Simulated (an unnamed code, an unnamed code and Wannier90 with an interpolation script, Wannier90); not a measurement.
Rows from a G0W0 calculation on ZnCl2 (P4_2/nmc) (unnamed code; G0W0 on LDA, plane waves, PAW; 4×4×2 mesh, 549 empty bands, screening to 140 eV), in eV. Spin-orbit coupling is left out.

The database entry behind the starting cell has ideal inner coordinates that were not refined, so it need not match the best structure at ambient conditions.

```
row  k  band  start       Σx  Σc at the solution      Vxc
  A  Γ    v4  1.278  -23.935               3.150  -19.321
  B  Γ    v6  0.455  -25.102               3.460  -20.148
  C  Γ    v7  0.268  -23.216               3.094  -18.695
  D  Γ    v1  1.595  -24.054               3.033  -19.593
  E  Γ    c1  5.103   -8.544              -3.773  -13.416
  F  Γ    v3  1.470  -24.639               2.963  -20.301
```

Question: Give the quasiparticle energies and the shift of each level.

The quasiparticle equation reads E = start + Σx + Σc(E) − Vxc.

```
row  E (eV)  shift (eV)
  A  -0.187      −1.464
  B  -1.039      −1.494
  C  -1.159      −1.427
  D   0.166      −1.428
  E   6.202      +1.099
  F   0.096      −1.374
```

Limits: not at the basis limit; d shell near the gap, gap tends to lie low; coarse k mesh.

Measured cost: 9.7 min on 4 threads of Arm Neoverse V1, shared host (unnamed code, G0W0, LDA, ZnCl2, 6 atoms, k-mesh 4×4×2, cutoff 420 eV, 549 empty bands, screening cutoff 140 eV, contour deformation).

[Paths, hosts, dates, memory and timing lines, banners, echoed tables and standing remarks are left out of the program output.]

[Logs are printed without paths, hosts, clocks, repeated set-up lines and the standing remarks that a program may print on its own settings, such as how far it seeks lower states.]

[Runs of the session that timed out or met a known fault of the program may be left out.]

[Hosts, paths, dates, database ids (printed as entryN), source tags and the programs' standing remarks are cut or masked in the printed files.]
